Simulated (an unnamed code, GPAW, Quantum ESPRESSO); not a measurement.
# Angle-resolved view of monolayer H-WTe2, part 5 of 7

Wanted: the bands by layer, the work function or ionisation potential, and valence spectra of monolayer H-WTe2. Spin–orbit coupling is left out of the bands unless a step names it.

unnamed code, Quantum ESPRESSO 7.5 and GPAW 26.7.0; DFT, LDA, plane-wave PAW, default files, scalar-relativistic (the session's first sound run).

So far. Step 4 (Layer-resolved bands, DOS and potential): The largest force component on a free atom is 0.124 eV/Å. The relaxation held a dispersion term that this run leaves out, so the two needn't agree; the term doesn't enter the levels.

## (8) Quantum ESPRESSO: bands

Level of this step: DFT, LDA, plane waves, ultrasoft GBRV pseudopotentials, scalar-relativistic (Quantum ESPRESSO).

The bands are solved at chosen points on the fixed potential, and their plane-wave coefficients give each state's share by layer.

bands.in reads:

```
&control
  calculation = 'bands'
  prefix = 'pes'
  outdir = './tmp'
  pseudo_dir = './pp'
  verbosity = 'high'
/
&system
  ibrav = 0
  nat = 3
  ntyp = 2
  ecutwfc = 40.0
  ecutrho = 200.0
  occupations = 'smearing'
  nbnd = 21
  smearing = 'fd'
  degauss = 0.00147
/
&electrons
  conv_thr = 3e-09
  mixing_beta = 0.3
  electron_maxstep = 120
  mixing_mode = 'local-TF'
  diago_full_acc = .true.
/
ATOMIC_SPECIES
Te 127.6000 te_lda_v1.uspp.F.UPF
W 183.8400 w_lda_v1.2.uspp.F.UPF
CELL_PARAMETERS angstrom
 3.560991451 -0.000000000 0.000000000
 -1.780495725 3.083909059 0.000000000
 0.000000000 0.000000000 18.585591103
ATOMIC_POSITIONS crystal
Te 0.333333333 0.666666667 0.594622575
W 0.666666667 0.333333333 0.500031721
Te 0.333333333 0.666666667 0.405442239
K_POINTS crystal
48
 0.33333333 0.33333333 0.00000000 1
 0.31666667 0.31666667 0.00000000 1
 0.30000000 0.30000000 0.00000000 1
 0.28333333 0.28333333 0.00000000 1
 0.26666667 0.26666667 0.00000000 1
 0.25000000 0.25000000 0.00000000 1
 ! [... 40 more points ...]
 0.36666667 0.26666667 0.00000000 1
 0.35000000 0.30000000 0.00000000 1
```

Command:

```sh
$ OMP_NUM_THREADS=1 mpirun -n 8 pw.x -nk 8 -in bands.in > bands.out
```

The program printed:

```text
[banner, memory and clock lines left out]
Program PWSCF v.7.5 starts

          URL

     Atomic positions and unit cell read from directory:
     ./tmp/pes.save/

     Message from routine setup:
     using ibrav=0 with symmetry is DISCOURAGED, use correct ibrav instead

     G-vector sticks info

     bravais-lattice index     =            0
     lattice parameter (alat)  =       6.7293  a.u.
     unit-cell volume          =    1377.3537 (a.u.)^3
     number of atoms/cell      =            3
     number of atomic types    =            2
     number of electrons       =        26.00
     number of Kohn-Sham states=           21
     kinetic-energy cutoff     =      40.0000  Ry
     charge density cutoff     =     200.0000  Ry
     Exchange-correlation= SLA  PZ   NOGX NOGC
                           (   1   1   0   0   0   0   0)

     celldm(1)=   6.729299  celldm(2)=   0.000000  celldm(3)=   0.000000
     celldm(4)=   0.000000  celldm(5)=   0.000000  celldm(6)=   0.000000

     crystal axes: (cart. coord. in units of alat)
               a(1) = (   1.000000  -0.000000   0.000000 )
               a(2) = (  -0.500000   0.866025   0.000000 )
               a(3) = (   0.000000   0.000000   5.219218 )

     reciprocal axes: (cart. coord. in units 2 pi/alat)
               b(1) = (  1.000000  0.577350 -0.000000 )
               b(2) = (  0.000000  1.154701 -0.000000 )
               b(3) = ( -0.000000 -0.000000  0.191600 )

     PseudoPot. # 1 for Te read from file:
     ./pp/te_lda_v1.uspp.F.UPF
     Pseudo is Ultrasoft + core correction, Zval =  6.0
     Generated by new atomic code, or converted to UPF format
     Using radial grid of  891 points,  5 beta functions with:
                l(1) =   0
                l(2) =   0
                l(3) =   1
                l(4) =   1
                l(5) =   2
     Q(r) pseudized with  6 coefficients,  rinner =    1.800   1.800   1.800
                                                       1.800   1.800

     PseudoPot. # 2 for W  read from file:
     ./pp/w_lda_v1.2.uspp.F.UPF
     Pseudo is Ultrasoft + core correction, Zval = 14.0
     Generated by new atomic code, or converted to UPF format
     Using radial grid of  923 points,  8 beta functions with:
                l(1) =   0
                l(2) =   0
                l(3) =   0
                l(4) =   1
                l(5) =   1
                l(6) =   2
                l(7) =   2
                l(8) =   3
     Q(r) pseudized with  6 coefficients,  rinner =    1.350   1.350   1.350
                                                       1.350   1.350   1.350
                                                       1.350

     atomic species   valence    mass     pseudopotential
     Te                6.00   127.60000     Te( 1.00)
     W                14.00   183.84000     W ( 1.00)

      6 Sym. Ops. (no inversion) found

                                    s                        frac. trans.

      isym =  1     identity

 cryst.   s( 1) = (     1          0          0      )
                  (     0          1          0      )
                  (     0          0          1      )

 cart.    s( 1) = (  1.0000000 -0.0000000  0.0000000 )
                  (  0.0000000  1.0000000  0.0000000 )
                  (  0.0000000  0.0000000  1.0000000 )

      isym =  2     120 deg rotation - cryst. axis [0,0,1]

 cryst.   s( 2) = (     0          1          0      )
                  (    -1         -1          0      )
                  (     0          0          1      )

 cart.    s( 2) = ( -0.5000000 -0.8660254  0.0000000 )
                  (  0.8660254 -0.5000000  0.0000000 )
                  (  0.0000000  0.0000000  1.0000000 )

      isym =  3     120 deg rotation - cryst. axis [0,0,-1]

 cryst.   s( 3) = (    -1         -1          0      )
                  (     1          0          0      )
                  (     0          0          1      )

 cart.    s( 3) = ( -0.5000000  0.8660254  0.0000000 )
                  ( -0.8660254 -0.5000000  0.0000000 )
                  (  0.0000000  0.0000000  1.0000000 )

      isym =  4     inv. 180 deg rotation - cart. axis [1,0,0]

 cryst.   s( 4) = (    -1          0          0      )
                  (     1          1          0      )
                  (     0          0          1      )

 cart.    s( 4) = ( -1.0000000  0.0000000  0.0000000 )
                  (  0.0000000  1.0000000  0.0000000 )
                  (  0.0000000  0.0000000  1.0000000 )

      isym =  5     inv. 180 deg rotation - cryst. axis [0,1,0]

 cryst.   s( 5) = (     1          1          0      )
                  (     0         -1          0      )
                  (     0          0          1      )

 cart.    s( 5) = (  0.5000000  0.8660254  0.0000000 )
                  (  0.8660254 -0.5000000  0.0000000 )
                  (  0.0000000  0.0000000  1.0000000 )

      isym =  6     inv. 180 deg rotation - cryst. axis [1,1,0]

 cryst.   s( 6) = (     0         -1          0      )
                  (    -1          0          0      )
                  (     0          0          1      )

 cart.    s( 6) = (  0.5000000 -0.8660254  0.0000000 )
                  ( -0.8660254 -0.5000000  0.0000000 )
                  (  0.0000000  0.0000000  1.0000000 )

   Cartesian axes

     site n.     atom                  positions (alat units)
         1        Te     tau(   1) = (  -0.0000000   0.5773503   3.1034649  )
         2        W      tau(   2) = (   0.5000000   0.2886751   2.6097746  )
         3        Te     tau(   3) = (  -0.0000000   0.5773503   2.1160915  )

   Crystallographic axes

     site n.     atom                  positions (cryst. coord.)
         1        Te     tau(   1) = (  0.3333333  0.6666667  0.5946226  )
         2        W      tau(   2) = (  0.6666667  0.3333333  0.5000317  )
         3        Te     tau(   3) = (  0.3333333  0.6666667  0.4054422  )

     number of k points=    48  Fermi-Dirac smearing, width (Ry)=  0.0015
                       cart. coord. in units 2pi/alat
        k(    1) = (   0.3333333   0.5773503   0.0000000), wk =   0.0416667
        k(    2) = (   0.3166667   0.5484828   0.0000000), wk =   0.0416667
        k(    3) = (   0.3000000   0.5196152   0.0000000), wk =   0.0416667
        k(    4) = (   0.2833333   0.4907477   0.0000000), wk =   0.0416667
        k(    5) = (   0.2666667   0.4618802   0.0000000), wk =   0.0416667
        k(    6) = (   0.2500000   0.4330127   0.0000000), wk =   0.0416667
        k(    7) = (   0.2333333   0.4041452   0.0000000), wk =   0.0416667
        k(    8) = (   0.2166667   0.3752777   0.0000000), wk =   0.0416667
        k(    9) = (   0.2000000   0.3464102   0.0000000), wk =   0.0416667
        k(   10) = (   0.1833333   0.3175426   0.0000000), wk =   0.0416667
        k(   11) = (   0.1666667   0.2886751   0.0000000), wk =   0.0416667
        k(   12) = (   0.1500000   0.2598076   0.0000000), wk =   0.0416667
        k(   13) = (   0.1333333   0.2309401   0.0000000), wk =   0.0416667
        k(   14) = (   0.1166667   0.2020726   0.0000000), wk =   0.0416667
        k(   15) = (   0.1000000   0.1732051   0.0000000), wk =   0.0416667
        k(   16) = (   0.0833333   0.1443376   0.0000000), wk =   0.0416667
[...]
cryst. coord.
[...]
k(   41) = (   0.4666667   0.0666667   0.0000000), wk =   0.0416667
        k(   42) = (   0.4500000   0.1000000   0.0000000), wk =   0.0416667
        k(   43) = (   0.4333333   0.1333333   0.0000000), wk =   0.0416667
        k(   44) = (   0.4166667   0.1666667   0.0000000), wk =   0.0416667
        k(   45) = (   0.4000000   0.2000000   0.0000000), wk =   0.0416667
        k(   46) = (   0.3833333   0.2333333   0.0000000), wk =   0.0416667
        k(   47) = (   0.3666667   0.2666667   0.0000000), wk =   0.0416667
        k(   48) = (   0.3500000   0.3000000   0.0000000), wk =   0.0416667

     Dense  grid:    65787 G-vectors     FFT dimensions: (  32,  32, 160)

     Smooth grid:    47187 G-vectors     FFT dimensions: (  27,  27, 144)

     The potential is recalculated from file :
     ./tmp/pes.save/charge-density

     negative rho (up, down):  6.523E-02 0.000E+00
     Starting wfcs are   21 randomized atomic wfcs

     Band Structure Calculation
     Davidson diagonalization with overlap

     Computing kpt #:     1  of     6 on this pool

     Computing kpt #:     2  of     6 on this pool

     Computing kpt #:     3  of     6 on this pool

     Computing kpt #:     4  of     6 on this pool

     Computing kpt #:     5  of     6 on this pool

     Computing kpt #:     6  of     6 on this pool

     ethr =  1.15E-11,  avg # of iterations = 52.1

     End of band structure calculation

          k = 0.3333 0.5774 0.0000 (  5907 PWs)   bands (ev):

   -73.4091 -37.6552 -37.6420 -37.5855 -10.2902  -9.9512  -4.5669  -4.3175
    -3.6230  -2.7288  -2.6307  -1.2477   0.5002   1.4384   2.7118   3.3897
     4.9289   5.0919   5.4283   7.6925   8.8571

          k = 0.3167 0.5485 0.0000 (  5889 PWs)   bands (ev):

   -73.4091 -37.6564 -37.6400 -37.5856 -10.3037  -9.9592  -4.6040  -4.3053
    -3.5544  -2.7297  -2.6279  -1.2361   0.4638   1.4879   2.7258   3.3305
     4.9042   5.0646   5.5351   7.6777   8.7342

          k = 0.3000 0.5196 0.0000 (  5893 PWs)   bands (ev):

   -73.4092 -37.6588 -37.6360 -37.5858 -10.3474  -9.9846  -4.6705  -4.2636
    -3.3923  -2.7345  -2.6220  -1.1989   0.3717   1.6182   2.7610   3.1591
     4.9272   4.9897   5.7564   7.6372   8.4341

          k = 0.2833 0.4907 0.0000 (  5897 PWs)   bands (ev):

   -73.4093 -37.6606 -37.6312 -37.5864 -10.4240 -10.0284  -4.7141  -4.1868
    -3.2030  -2.7335  -2.6140  -1.1360   0.2603   1.7893   2.8056   2.9180
     4.8832   5.0267   6.0315   7.5773   8.0811

          k = 0.2667 0.4619 0.0000 (  5897 PWs)   bands (ev):

   -73.4094 -37.6613 -37.6262 -37.5870 -10.5333 -10.0903  -4.7112  -4.0718
    -3.0733  -2.6714  -2.6022  -1.0509   0.1567   1.9652   2.6561   2.8476
     4.7648   5.1825   6.3457   7.4986   7.7312

          k = 0.2500 0.4330 0.0000 (  5885 PWs)   bands (ev):

   -73.4095 -37.6603 -37.6211 -37.5880 -10.6720 -10.1688  -4.6553  -3.9185
    -3.0793  -2.5828  -2.4893  -0.9497   0.0742   2.1132   2.4147   2.8752
     4.6530   5.3838   6.6839   7.3944   7.4129

          k = 0.2333 0.4041 0.0000 (  5875 PWs)   bands (ev):

   -73.4097 -37.6581 -37.6161 -37.5892 -10.8346 -10.2611  -4.5489  -3.7289
    -3.1704  -2.5515  -2.2464  -0.8393   0.0148   2.1262   2.3089   2.8790
     4.5617   5.6279   6.9106   7.2555   7.2614

          k = 0.2167 0.3753 0.0000 (  5867 PWs)   bands (ev):

   -73.4099 -37.6544 -37.6112 -37.5906 -11.0144 -10.3639  -4.3995  -3.5075
    -3.3016  -2.5039  -1.9900  -0.7271  -0.0292   1.9909   2.3676   2.8556
     4.4963   5.9089   6.7267   7.0793   7.5329

          k = 0.2000 0.3464 0.0000 (  5873 PWs)   bands (ev):

[...]
4.4528   6.1870   6.5115   6.8740   7.4505

          k = 0.1833 0.3175 0.0000 (  5883 PWs)   bands (ev):

[...]
4.4196   6.1556   6.6313   6.6524   7.1979

          k = 0.1667 0.2887 0.0000 (  5883 PWs)   bands (ev):

[...]
4.3831   5.9436   6.4264   6.8924   7.0091

          k = 0.1500 0.2598 0.0000 (  5891 PWs)   bands (ev):

[...]
4.3319   5.7340   6.2048   6.7172   7.2635

          k = 0.1333 0.2309 0.0000 (  5887 PWs)   bands (ev):

[...]
4.2600   5.5399   5.9946   6.5170   7.5080

          k = 0.1167 0.2021 0.0000 (  5873 PWs)   bands (ev):

[...]
4.1672   5.3636   5.8011   6.3350   7.6408

          k = 0.1000 0.1732 0.0000 (  5875 PWs)   bands (ev):

[...]
4.0582   5.2058   5.6286   6.1709   7.5266

          k = 0.0833 0.1443 0.0000 (  5867 PWs)   bands (ev):

[...]
3.9413   5.0659   5.4800   6.0217   7.2296

[...]
k = 0.4667 0.3464 0.0000 (  5896 PWs)   bands (ev):

[...]
4.0519   4.2150   6.7738   7.1406   7.5218

          k = 0.4500 0.3753 0.0000 (  5900 PWs)   bands (ev):

[...]
3.8267   4.2272   7.1753   7.3562   7.6869

          k = 0.4333 0.4041 0.0000 (  5884 PWs)   bands (ev):

[...]
3.9624   4.3663   7.3766   7.6094   7.7601

          k = 0.4167 0.4330 0.0000 (  5886 PWs)   bands (ev):

[...]
4.1574   4.5293   7.2717   7.4643   7.8789

          k = 0.4000 0.4619 0.0000 (  5890 PWs)   bands (ev):

   -73.4093 -37.6676 -37.6236 -37.5863 -10.4237 -10.0360  -5.0240  -4.2399
    -3.0964  -2.5107  -2.3473  -1.1570   0.2339   1.8659   2.9240   3.0515
     4.3472   4.6973   6.7828   7.5293   8.1254

          k = 0.3833 0.4907 0.0000 (  5903 PWs)   bands (ev):

   -73.4092 -37.6640 -37.6296 -37.5859 -10.3748 -10.0043  -4.8777  -4.2615
    -3.1847  -2.5954  -2.5701  -1.1848   0.3084   1.7298   2.8929   3.0778
     4.5310   4.8534   6.3163   7.5879   8.3575

          k = 0.3667 0.5196 0.0000 (  5901 PWs)   bands (ev):

   -73.4092 -37.6602 -37.6352 -37.5857 -10.3322  -9.9772  -4.7318  -4.2865
    -3.3678  -2.7004  -2.6077  -1.2144   0.3920   1.5940   2.7871   3.2247
     4.7071   4.9805   5.8966   7.6398   8.5764

          k = 0.3500 0.5485 0.0000 (  5897 PWs)   bands (ev):

   -73.4091 -37.6567 -37.6399 -37.5856 -10.3018  -9.9583  -4.6136  -4.3082
    -3.5489  -2.7260  -2.6260  -1.2381   0.4671   1.4840   2.7292   3.3410
     4.8606   5.0634   5.5663   7.6780   8.7652

     XML data file, pseudopotentials, collected wavefunctions

```

A(k,E), total over k along the path and E. Zero: valence-band maximum.

Ten even steps from '_' (0.01 eV⁻¹) to '@' (5.51 eV⁻¹), each cell a mean:
```
__________..::::::::....--......::::::....--::--====--..____
..________________::**@@@@@@**--______..::--==::--==..____..
::--::....______::==++::__..++====----::______..____::==--::
::--==----==++****==__________::==----::....::------::..::::
____..====------..______________..::----====--------::..____
::::..____..__________________________________________::::::
____________________________________________________________
::..____________________________________________________::::
__..::::::::..::----------------::..________..::::::::::..__
________..--====------++++++==----========++====::__________
....::::::__..::::----..::..::--====++====--::::----::......
::..______::::::====++##%%%%**==::----............::::....::
________::..::--::----......--==::____::::::::::::..::______
----==++----::--::::__________..::::..__________..::--++==--
::--==--..::::::..______________..::::..__..::::::::::--::::
::::....====--..____________________--==++::....________::::
....::::..::--..____________________::....::::..............
++==::::::..__..::..__________..::::..::..____........::--++
__....____________..::::::::::::________..::________::::..__
____________________________________________::::::::..______
____________________________________________________________
____________________________________________________________
```
Columns: k along the path (Å⁻¹) from 0 to 2.78; rows upwards: E (eV) from -7.22 to 3.85.

Peaks of A(k,E) at the labelled points: for each region the eleven nearest the zero at most, each over 6 % of that point's highest, and the highest may be left out; weight and spread sum the levels within three half widths or 0.3 eV, so near peaks share levels. Peaks of the spectral function, the first 40 of 76 rows:

| point | weight on | E (eV) | A (1/eV) | weight near the peak | rms spread of levels (eV) |
| --- | --- | --- | --- | --- | --- |
| K | total | -4.82 | 4.423 | 2 | 0.125 |
| K | total | -4.12 | 4.096 | 1 | 0 |
| K | total | -3.2 | 5.86 | 2 | 0.049 |
| K | total | -3.16 | 5.857 | 2 | 0.049 |
| K | total | -1.76 | 3.987 | 1 | 0 |
| K | total | 0 | 4.028 | 1 | 0 |
| K | total | 0.94 | 4.026 | 1 | 0 |
| K | total | 2.2 | 4.034 | 1 | 0 |
| K | total | 2.88 | 4.053 | 1 | 0 |
| K | top | -5.06 | 1.213 | 0.534 | 0.124 |
| K | top | -4.82 | 1.13 | 0.534 | 0.124 |
| K | top | -4.12 | 1.131 | 0.276 | 0 |
| K | top | -3.14 | 1.992 | 0.646 | 0.048 |
| K | top | -1.76 | 1.065 | 0.267 | 0 |
| K | top | 0 | 0.394 | 0.097 | 0 |
| K | top | 2.2 | 1.001 | 0.251 | 0 |
| K | top | 2.88 | 0.409 | 0.098 | 0 |
| K | middle | -5.06 | 0.505 | 0.263 | 0.123 |
| K | middle | -4.82 | 0.662 | 0.263 | 0.123 |
| K | middle | -4.12 | 0.75 | 0.183 | 0 |
| K | middle | -3.24 | 1.431 | 0.382 | 0.029 |
| K | middle | -1.76 | 0.797 | 0.199 | 0 |
| K | middle | 0 | 2.711 | 0.676 | 0 |
| K | middle | 0.94 | 2.704 | 0.675 | 0 |
| K | middle | 2.2 | 1.259 | 0.306 | 0 |
| K | middle | 2.88 | 2.56 | 0.639 | 0 |
| Γ | total | -5.6 | 3.98 | 1 | 0 |
| Γ | total | -2.04 | 8.356 | 3 | 0.12 |
| Γ | total | -1.78 | 4.799 | 3 | 0.12 |
| Γ | total | -1.04 | 8.043 | 2 | 0 |
| Γ | total | -0.34 | 4.091 | 1 | 0 |
| Γ | total | 3.08 | 8.379 | 2 | 0 |
| Γ | total | 3.4 | 8.447 | 2 | 0 |
| Γ | top | -5.6 | 0.939 | 0.236 | 0 |
| Γ | top | -2.04 | 0.809 | 0.494 | 0.122 |
| Γ | top | -1.78 | 1.355 | 0.494 | 0.122 |
| Γ | top | -1.04 | 1.06 | 0.261 | 0 |
| Γ | top | -0.34 | 0.735 | 0.181 | 0 |
| Γ | top | 3.08 | 2.577 | 0.614 | 0 |
| Γ | top | 3.4 | 2.741 | 0.652 | 0 |

Levels are drawn here with a half width of 0.08 eV, so heights of A(k,E) don't compare between steps with other widths.

(Part 5 of 7 ends here.)

[Logs are printed without paths, hosts, clocks, repeated set-up lines and the standing remarks that a program may print on its own settings, such as how far it seeks lower states.]

[Hosts, paths, dates, database ids (printed as entryN), source tags and the programs' standing remarks are cut or masked in the printed files.]

[Maps of the electrostatic potential energy from the unnamed code leave out the sawtooth potential of an applied field or a dipole correction, so their vacuum need not be flat; work functions include it.]
